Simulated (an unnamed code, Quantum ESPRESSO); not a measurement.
# MgTe (Fm-3m): zone-centre phonons, part 3 of 3

Aim: the zone-centre modes of MgTe (Fm-3m).

Quantum ESPRESSO 7.5; DFT LDA, scalar-relativistic, plane waves, PseudoDojo norm-conserving pseudopotentials.

So far, mean static dielectric constant: step 6 (modes with the sum rule) 22.3; step 7 (ASR crystal) 22.3.

**10. Cross-check with the unnamed code**

The same cell goes through another code at the same cutoff. The files are of one family, but the unnamed code's library holds files of its own making for some heavy elements, so those for Te may differ. Its k mesh is centred on Γ.

This step: DFT LDA, scalar-relativistic, plane waves, norm-conserving pseudopotentials of its library (PseudoDojo's, some remade) (unnamed code).

The input, input.yaml:

```yaml
crystal:
  lattice:
    - [-2.9242605134, 0.0, 2.9242605134]
    - [0.0, 2.9242605134, 2.9242605134]
    - [-2.9242605134, 2.9242605134, 0.0]
  atoms:
    - { symbol: Mg, position: [0.0, 0.0, 0.0] }
    - { symbol: Te, position: [0.5, 0.5, 0.5] }
kpoints:
  mp_grid: { grid: [12, 12, 12] }
hamiltonian:
  xc: lda
  pseudopotentials: { kind: nc, accuracy: standard }
scf:
  occupations: { method: fixed }
output:
  eigenvalues: true
basis:
  ecutwfc: 1142.878
phonons:
  method: dfpt
  dielectric: true
  rigid_motions: translations
```

Command:

```sh
$ dft run input.yaml --threads 4 --pin off --max-ram 8192MiB --backend cpu --events-out ev --progress --plain --runs-dir out
```

What it wrote:

```text
Warning: basis.ecutwfc = 1142.878 eV is below the records' recommended 1142.878222 eV, and the density's cutoff is lower with it unless basis.ecutrho_ratio is high enough to keep the records' density cutoff: compare with a run at a higher cutoff
Engine: dft, aarch64-unknown-linux-gnu
Pseudopotentials: kind: nc
Pseudopotential: Mg, nc, valence charge 10, recommended cutoff 1142.878222 eV (normal), Mg.nc.paw (PseudoDojo's, or run here from an input of PseudoDojo's; its table is named by hamiltonian.pseudopotentials.accuracy)
Pseudopotential: Te, nc, valence charge 16, recommended cutoff 1120 eV (normal), Te.nc.paw (PseudoDojo's, or run here from an input of PseudoDojo's; its table is named by hamiltonian.pseudopotentials.accuracy)
Functional definition: SPW92
  exchange = slater_x
  correlation = pw_c
Crystal: 2 atoms, lattice volume = 50.012 Å³
Basis set: ecut = 1142.878 eV, 4381 PW (Γ), exchange–correlation on 96×96×96 points (8 copies of the dense FFT grid, shifted against one another)
Bands: 17, of which v1, the nominal top of the filled ones, is band 13 counted from 1 (12 counted from 0)
Symmetry: 48 space group operations
k-points: 163 of 1728 (irreducible under 8 space group operations, time reversal used)
Non-local potential: Mg, projectors of the file, l = 0: 2, l = 1: 2
Non-local potential: Te, projectors of the file, l = 0: 3, l = 1: 2, l = 2: 2, l = 3: 2
Initial density: superposition of atomic densities (chi_scale 0.1, normalization cell, long waves kept (reshape's long-wave potential 0.00 eV rms))
Initial wavefunctions: pseudopotential atomic-orbital guess
Functional: x = slater, c = lda
SCF iter   1: F=—  HF=-4460.136941 eV  |F-HF|=—  |Δ(HF+E_count)|=         —  Δρ=3.72e-2  dr2=3.33e-1  ethr=3.10e-3  ⟨swp⟩=4.9  Hψ=12331  notcnv=0  defer=289
preconditioner: auto → none  [insulator: Δε(μ)=0.198 eV  Ē_g=9.676 eV  n_scr=14 (ndim 8)  ℏωp=14.9 eV  f_vac=0.000  ε∞_Penn≈3.4]
SCF iter   2: F=—  HF=-4460.011469 eV  |F-HF|=—  |Δ(HF+E_count)|=   1.25e-1  Δρ=1.25e-2  dr2=4.02e-2  ethr=1.28e-3  ⟨swp⟩=3.7  Hψ=6928  notcnv=0  defer=304
SCF iter   3: F=—  HF=-4460.005697 eV  |F-HF|=—  |Δ(HF+E_count)|=   5.77e-3  Δρ=3.26e-3  dr2=1.90e-3  ethr=1.54e-4  ⟨swp⟩=3.0  Hψ=5213  notcnv=0  defer=317
SCF iter   4: F=—  HF=-4460.005749 eV  |F-HF|=—  |Δ(HF+E_count)|=   5.18e-5  Δρ=6.80e-4  dr2=8.01e-5  ethr=7.30e-6  ⟨swp⟩=2.5  Hψ=4066  notcnv=0  defer=317
SCF iter   5: F=—  HF=-4460.005776 eV  |F-HF|=—  |Δ(HF+E_count)|=   2.70e-5  Δρ=3.90e-5  dr2=2.48e-7  ethr=3.08e-7  ⟨swp⟩=2.6  Hψ=4044  notcnv=0  defer=305
SCF iter   6: F=—  HF=-4460.005644 eV  |F-HF|=—  |Δ(HF+E_count)|=   1.32e-4  Δρ=7.19e-6  dr2=4.95e-9  ethr=9.53e-10  ⟨swp⟩=2.5  Hψ=4855  notcnv=0  defer=289
SCF iter   7: F=-4460.005644 eV  HF=-4460.005644 eV  |F-HF|=9.09e-12  |Δ(HF+E_count)|=  6.35e-10  Δρ=4.24e-7  dr2=2.37e-11  ethr=1.00e-12  ⟨swp⟩=9.0  Hψ=19784  notcnv=0
SCF 1 converged in 7 iterations: F = -4460.005644 eV  dr2 = 2.37e-11
NSCF: frozen V_eff on 93 k-points
DFPT response loops at Γ: preconditioner auto → none (the input reference at scf.mixing.eps_inf says where Resta's filter doesn't serve); β = 0.50; Broyden in place of MSR1
── the response to a field inside a basis, on 12×12×12 k-points: an SCF that follows is theirs, and a resumed run solves both again ──
Bands: 14, of which v1, the nominal top of the filled ones, is band 13 counted from 1 (12 counted from 0)
k-points: 182 of 1728 (irreducible under 12 space group operations)
Initial density: handed on by an earlier stage of this run
Initial wavefunctions: pseudopotential atomic-orbital guess (no wavefunctions were taken with the density)
Eigensolver: Dense (182 Hₖ)
SCF iter   1: F=—  HF=-4460.000304 eV  |F-HF|=—  |Δ(HF+E_count)|=         —  Δρ=7.53e-5  dr2=3.23e-7  ethr=1.00e-1
preconditioner: auto → none  [insulator: Δε(μ)=0.500 eV  Ē_g=7.320 eV  n_scr=14 (ndim 8)  ℏωp=14.9 eV  f_vac=0.000  ε∞_Penn≈5.1]
SCF iter   2: F=-4460.000304 eV  HF=-4460.000304 eV  |F-HF|=9.44e-8  |Δ(HF+E_count)|=   2.56e-7  Δρ=3.75e-5  dr2=7.11e-8  ethr=1.24e-9
SCF 1 converged in 2 iterations: F = -4460.000304 eV  dr2 = 7.11e-8
DFPT response loops at Γ: mixed as the last ones told, above
SCF converged after 7 iterations
Free energy (F): -4460.005644 eV
Harris-Foulkes:  -4460.005644 eV  (|F-HF|=9.09e-12)
Internal energy: -4460.005644 eV  (E = F + TS)
E sigma→0 (E₀):  -4460.005644 eV
Fermi energy:    8.242675 eV
--- Per-component energies (eV) ---
  E_band       = -585.852894
  E_kinetic    = 2463.023373
  E_local      = -3590.495172  (includes V_loc(G=0)·N_el)
  E_nonlocal   = -1277.479529
  E_hartree    = 1252.444249
  E_xc         = -868.880010
  E_vxc        = -685.790237  (∫ρ·V_xc dr)
  E_ewald      = -2438.618555
  E_smearing   = -0.000000  (= −TS)
  E_closure    = 0.000000  (closes the sum)
  Σ components = -4460.005644   (vs F -4460.005644, Δ=0.00e0)
--- Band table (eV; the first three rows and the last of 163) ---
  k-point 0: bands = [... 9 lower, -3.5317, 8.2386, 8.2386, 8.2386, 10.5599, 14.2792, 14.2792, 14.2792]
  k-point 1: bands = [... 9 lower, -3.4694, 7.5579, 8.1923, 8.1923, 11.0918, 14.1275, 14.4046, 14.4046]
  k-point 2: bands = [... 9 lower, -3.2890, 6.3433, 8.0746, 8.0746, 11.6760, 14.2705, 14.2885, 14.2885]
  k-point 162: bands = [... 9 lower, -1.9246, 3.8955, 6.3009, 6.3009, 8.6292, 11.2077, 18.5104, 18.5104]
--- Phonons (Γ-DFPT): 2 representative perturbations + reference, on 163 of 1728 k-points (Σ response iterations 8) ---
  k mesh reduced under 8 symmetry operations, with k and −k counted as one. Each operation leaves every solved perturbation unchanged. A smaller set is not considered because the run solves the response to a homogeneous field
  ASR residual: 8.499e-4 → 0.000e0 eV/Å²; symmetrization residual: 2.487e-5 eV/Å²
  ASR residual per site (eV/Å²): 8.50e-4 2.64e-4
  Γ frequencies (cm⁻¹): 0.00 0.00 0.00 160.70 160.70 160.70
  ε∞ (high-frequency dielectric tensor):
        8.941803     0.000000    -0.000000
        0.000000     8.941803     0.000000
       -0.000000     0.000000     8.941803
  ε⁰ (static dielectric tensor: ions relaxed, cell fixed):
       22.241676     0.000000    -0.000000
        0.000000    22.241676    -0.000000
       -0.000000    -0.000000    22.241676
  ε⁰ − ε∞ (ionic part):
       13.299873     0.000000    -0.000000
        0.000000    13.299873    -0.000000
       -0.000000    -0.000000    13.299873
  softest optical mode at Γ: 160.70 cm⁻¹; the repairs (sum rule, projections) moved no ω² at Γ by more than (3.34 cm⁻¹)²
  Born effective charges Z* (e; rows j = field, columns β = displacement):
    site 0:
         2.66958   -0.00000   -0.00000
         0.00000    2.66958    0.00000
         0.00000   -0.00000    2.66958
    site 1:
        -2.66958    0.00000    0.00000
        -0.00000   -2.66958   -0.00000
        -0.00000    0.00000   -2.66958
  Z* charge neutrality: 1.266e-3 e pre-enforcement
  solved inside a basis spanned on kpoints, on 12×12×12 k-points, its susceptibility summed on 16×16×16: ε∞ is read to err by 2.5e-2, Z* by 1.7e-2 e (field_mesh: kpoints solves on kpoints); Z* is corrected for what the basis lacks
  optical modes at Γ without the LO–TO term, one row a degenerate level:
      ω (cm⁻¹)  modes    IR ((D/Å)²/amu)
        160.70      3            24.1599
  optical modes at Γ + LO–TO along q̂ = [1.0000, 0.0000, 0.0000]:
      ω (cm⁻¹)  modes    IR ((D/Å)²/amu)
        160.70      2            16.1066
        253.44      1             8.0533
  optical modes at Γ + LO–TO along q̂ = [0.0000, 1.0000, 0.0000]:
      ω (cm⁻¹)  modes    IR ((D/Å)²/amu)
        160.70      2            16.1066
        253.44      1             8.0533
  optical modes at Γ + LO–TO along q̂ = [0.0000, 0.0000, 1.0000]:
      ω (cm⁻¹)  modes    IR ((D/Å)²/amu)
        160.70      2            16.1066
        253.44      1             8.0533
```

Elapsed: 1.7 min, on 4 threads of Arm Neoverse V2, shared host; peak memory 2.3 GiB; 6.7 min of CPU time.

This step gave:

* gap on the k-mesh: 0.3865 eV
* sum-rule residual before enforcement: 8.50e-4 eV/Å²
* miss of the charge sum rule: 0.001266 e
* estimated error of the dielectric tensor: 0.02468
* estimated error of the Born charges: 0.01731 e
* mean high-frequency dielectric constant: 8.942
* largest Born charge in size (third of the trace): 2.670 e
* mean static dielectric constant: 22.24
* highest mode moved by the LO-TO term: 253.4 cm⁻¹

Transverse modes. Infrared lines, with heights relative to the strongest:

| position (cm⁻¹) | label | IR intensity ((D/Å)²/amu), degenerate modes summed, relative |
| --- | --- | --- |
| 161 | T1u | 100 |

**11. Side by side: QE PseudoDojo and the unnamed code, library NC**

Numbers from this step:

```
root-mean-square difference : 0.09 cm⁻¹
largest difference          : 0.09 cm⁻¹
```

Frequencies side by side, by row:

| q (reciprocal lattice) | mode | QE PseudoDojo (cm⁻¹) | unnamed code, library NC (cm⁻¹) |
| --- | --- | --- | --- |
| 0 0 0 | 1 | 0 | 0 |
| 0 0 0 | 2 | 0 | 0 |
| 0 0 0 | 3 | 0 | 0 |
| 0 0 0 | 4 | 160.6 | 160.7 |
| 0 0 0 | 5 | 160.6 | 160.7 |
| 0 0 0 | 6 | 160.6 | 160.7 |

The two runs side by side. Further quantities:

| quantity | QE PseudoDojo | unnamed code, library NC |
| --- | --- | --- |
| mean ε∞ | 8.978 | 8.942 |
| largest Born charge in size (e; the first before, the second after the charge sum rule) | 2.674 | 2.67 |

At the zone centre the largest difference (acoustic modes at Γ apart) is 0.06 % of the highest mode.

**12. What came out**

* space group after relaxation: Fm-3m
* volume per atom: 25.0 Å³
* gap on the k-mesh: 0.384 eV
* highest optical zone-centre mode (no LO-TO term): 160.6 cm⁻¹
* highest mode moved by the LO-TO term (probably not converged in the k mesh): 253.2 cm⁻¹
* mean high-frequency dielectric constant (probably not converged in the k mesh): 8.98
* largest Born charge in size (third of the trace) (probably not converged in the k mesh): 2.67 e
* mean static dielectric constant (probably not converged in the k mesh): 22.3
* imaginary optical modes at the zone centre (no q mesh in this session): none
* largest difference from the unnamed code, library NC: 0.09 cm⁻¹

In words: At the LDA level the optical modes of MgTe (Fm-3m) at the zone centre (no LO-TO term) lie at 161 cm⁻¹. Along the directions run, the highest mode that the macroscopic field moves lies at 253 cm⁻¹. Lattice motion raises the mean dielectric constant from 8.978 to 22.31. ε∞, the Born charges and what follows from them are probably not converged in the k mesh. The Lyddane-Sachs-Teller relation holds: (ωLO/ωTO)² is 2.48 and ε₀/ε∞ is 2.49. QE PseudoDojo and the unnamed code, library NC agree to 0.09 cm⁻¹ (0.06 % of the highest mode compared) on all solved modes but the acoustic ones at Γ, without the LO-TO term. These are harmonic frequencies at zero temperature: anharmonic shifts and linewidths and thermal expansion are left out. Spin-orbit coupling is left out, which can matter for the heavy elements here. The total energies of the two programs lie far apart, so at least one potential file in the unnamed code's library differs from the published one read by the first program. The structure comes from a database and need not be the phase that is stable at ambient conditions.

[Host names and launcher messages were left out of these logs when they were recorded.]

[Logs are printed without paths, hosts, clocks, repeated set-up lines and the standing remarks that a program may print on its own settings, such as how far it seeks lower states.]

[Hosts, paths, dates, database ids (printed as entryN), source tags and the programs' standing remarks are cut or masked in the printed files.]
